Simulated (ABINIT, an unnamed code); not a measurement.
# CaGaSiH (P3m1): one start, several treatments of the self-energy, part 2 of 2

Aim: compare treatments of exchange, screening and correlation for the gap of CaGaSiH (P3m1).

ABINIT 10.8.3; LDA and many-body steps on it, plane waves. Known limits of the many-body steps: not at the basis limit; mesh may overstate the screening; no spin-orbit coupling; coarse k mesh.

So far. Step 4 (G0W0, Godby-Needs plasmon pole): The gap on the mesh goes from 0.31 eV to 1.10 eV, a correction of +0.79 eV. Step 5 (G0W0, von der Linden-Horsch plasmon pole): Against G0W0 in ABINIT (3×3×2 mesh, 63 bands, screening to 114.3 eV, Godby-Needs plasmon pole), the gap moves by +0.047 eV.

### Step 6. G0W0, Engel-Farid plasmon pole

Level of this step: G0W0 on LDA, plane waves, norm-conserving pseudopotentials (ABINIT).

run.abi

```
acell 3*1.0 Angstrom
rprim 
  4.091099999987 0.000000000003 0.000000000000
  -2.045549999996 3.542996529410 0.000000000000
  0.000000000000 0.000000000000 4.762800000000
ntypat 4
znucl 20 31 14 1
natom 4
typat 1 2 3 4
xred 
  0.333333333333 0.666666666667 0.000000000000
  -0.000000000000 0.000000000000 0.556800000000
  0.666666666667 0.333333333333 0.433700000000
  -0.000000000000 0.000000000000 0.925000000000
pp_dirpath "pseudos"
pseudos "Ca.upf, Ga.upf, Si.upf, H.upf"
ecut 45
ngkpt 3 3 2
nshiftk 1
shiftk 0 0 0
kptopt 1
chksymbreak 0
istwfk *1
occopt 1
irdwfk 1
optdriver 4
nband 63
gwcalctyp 0
ecutsigx 45
symsigma 1
nkptgw 3
kptgw 
  0.0000000000 0.0000000000 0.5000000000
  0.3333333333 0.3333333333 0.0000000000
  0.0000000000 0.0000000000 0.0000000000
bdgw 
  16 21
  17 20
  17 21
ecuteps 4.2
irdscr 1
ppmodel 4
indata_prefix "in"
outdata_prefix "out"
tmpdata_prefix "tmp"
```

Started as:

```console
OMP_NUM_THREADS=1 mpirun -n 4 abinit run.abi > log
```

Numbers of over 12 decimals in the logs are rounded to 6 here.

The program printed:

```text
.Version 10.8.3 of ABINIT. v10.8.2 released Aug 2026.

 Symmetries : space group P3 m 1 (#156); Bravais hP (primitive hexag.)
[... echo of the input left out ...]
== DATASET  1 ==================================================================
-   mpi_nproc: 4, omp_nthreads: 1 (-1 if OMP is not activated)

--- !DatasetInfo
iteration_state: {dtset: 1, }
dimensions: {natom: 4, nkpt: 6, mband: 63, nsppol: 1, nspinor: 1, nspden: 1, mpw: 6732, }
cutoff_energies: {ecut:  45.0, pawecutdg:  -1.0, }
[...]
Band     E0 <VxcDFT>   SigX SigC(E0)      Z dSigC/dE  Sig(E)    E-E0       E
[...]
20   8.904 -11.262  -6.289  -4.139   0.785  -0.273 -10.607   0.655   9.559
       21   8.904 -11.262  -6.289  -4.139   0.785  -0.273 -10.607   0.655   9.559

== END DATASET(S) ==============================================================
================================================================================

 -outvars: echo values of variables after computation  --------
           etotal      0.0000000000E+00
            nband          63
             nkpt           6
          spgroup         156
 [... the other variables as echoed above ...]

 Calculation completed.
```

This step gave:

| Quantity | Value |
| --- | --- |
| G0W0 gap on the points computed | 1.085 eV |
| starting gap on the mesh | 0.3078 eV |
| k of the valence top | 0, 0, 0.5 |
| k of the conduction bottom | 0.3333, 0.3333, 0 |
| least direct G0W0 gap on the computed points | 1.985 eV |

Against G0W0 in ABINIT (3×3×2 mesh, 63 bands, screening to 114.3 eV, Godby-Needs plasmon pole), the gap moves by −0.015 eV.

### Step 7. One-shot Hartree-Fock

This step: one-shot Hartree-Fock on LDA, plane waves, norm-conserving pseudopotentials.

Edit run.abi of step 6 so:

```diff
@@ -26,4 +26,4 @@
 optdriver 4
-nband 63
-gwcalctyp 0
+nband 22
+gwcalctyp 5
 ecutsigx 45
@@ -39,5 +39,4 @@
   17 21
-ecuteps 4.2
-irdscr 1
-ppmodel 4
+ixc_sigma 40
+fftgw 31
 indata_prefix "in"
```

The program printed:

```text
.Version 10.8.3 of ABINIT. v10.8.2 released Aug 2026.

 Symmetries : space group P3 m 1 (#156); Bravais hP (primitive hexag.)
[... echo of the input left out ...]
== DATASET  1 ==================================================================
-   mpi_nproc: 4, omp_nthreads: 1 (-1 if OMP is not activated)

--- !DatasetInfo
iteration_state: {dtset: 1, }
dimensions: {natom: 4, nkpt: 6, mband: 22, nsppol: 1, nspinor: 1, nspden: 1, mpw: 6732, }
cutoff_energies: {ecut:  45.0, pawecutdg:  -1.0, }
[...]
Band     E0 <VxcDFT>   SigX SigC(E0)      Z dSigC/dE  Sig(E)    E-E0       E
[...]
20   8.904 -11.262  -6.289   0.000   1.000   0.000  -6.289   4.973  13.877
       21   8.904 -11.262  -6.289   0.000   1.000   0.000  -6.289   4.973  13.877

== END DATASET(S) ==============================================================
================================================================================

 -outvars: echo values of variables after computation  --------
           etotal      0.0000000000E+00
            nband          22
             nkpt           6
          spgroup         156
 [... the other variables as echoed above ...]

 Calculation completed.
```

Numbers from this step:

```yaml
quasiparticle_gap_on_the_points_computed: 5.717 eV
starting_gap_on_the_mesh: 0.3078 eV
k_of_the_valence_top: 0, 0, 0.5
k_of_the_conduction_bottom: 0.3333, 0.3333, 0
least_direct_quasiparticle_gap_on_the_computed_points: 6.661 eV
```

Against G0W0 in ABINIT (3×3×2 mesh, 63 bands, screening to 114.3 eV, Godby-Needs plasmon pole), the gap moves by +4.617 eV.

### Step 8. Side by side

```
                                     run   mesh  bands  screening cutoff (eV)  DFT gap (eV)  gap on the mesh (eV)  direct (eV)  ε∞ used
          G0W0, Godby-Needs plasmon pole  3×3×2     63                  114.3         0.308                 1.100        2.029    35.71
G0W0, von der Linden-Horsch plasmon pole  3×3×2     63                  114.3         0.308                 1.147        2.107    35.71
          G0W0, Engel-Farid plasmon pole  3×3×2     63                  114.3         0.308                 1.085        1.985    35.71
                   one-shot Hartree-Fock  3×3×2      -                      -         0.308                 5.717        6.661        -
```

### Step 9. Summary of results

- G0W0, Godby-Needs plasmon pole: 1.100 eV
- G0W0, von der Linden-Horsch plasmon pole: 1.147 eV
- G0W0, Engel-Farid plasmon pole: 1.085 eV
- one-shot Hartree-Fock: 5.717 eV
- known limits: not at the basis limit; mesh may overstate the screening; no spin-orbit coupling; coarse k mesh

In words: G0W0, von der Linden-Horsch plasmon pole: +0.047 eV against G0W0, Godby-Needs plasmon pole. G0W0, Engel-Farid plasmon pole: −0.015 eV against G0W0, Godby-Needs plasmon pole. One-shot Hartree-Fock: +4.617 eV against G0W0, Godby-Needs plasmon pole. Bare exchange alone opens the gap to 5.72 eV; against G0W0, correlation takes back 4.62 eV. Bands and cutoff are finite, so the gap is not at the basis limit. The miss can reach some tenths of an eV and take either sign; the mesh is an error of its own. In the G0W0 runs levels were corrected at 3 k points alone, so a gap called «on the mesh» is the least over those, and an edge elsewhere would be missed. A denser mesh or path gives a starting gap of 0.11 eV: the GW mesh misses a band edge, so its gaps are not the fundamental one. The 3×3×2 mesh is coarse for this cell, which bears on the long-range parts of exchange and screening. For the LDA start: The RPA ε∞ on this mesh reaches over 25; with a narrow direct gap a coarse mesh can overstate it, and the correction is then too small. The many-body steps are scalar-relativistic: spin-orbit coupling is not in them.

[Paths, hosts, dates, memory and timing lines, banners, echoed tables and standing remarks are left out of the program output.]

[Logs are printed without paths, hosts, clocks, repeated set-up lines and the standing remarks that a program may print on its own settings, such as how far it seeks lower states.]

[Runs of the session that timed out or met a known fault of the program may be left out.]

[Hosts, paths, dates, database ids (printed as entryN), source tags and the programs' standing remarks are cut or masked in the printed files.]

[G0W0 gaps are taken among the corrected bands and points alone; a level outside them can change the order at an edge.]

[Where the unnamed code stands beside ABINIT at settings called matched, ABINIT's density can come from a denser mesh and the files from another edition; pairs whose starting gaps differed by over 0.03 eV were left out, so agreement reads better than it is.]
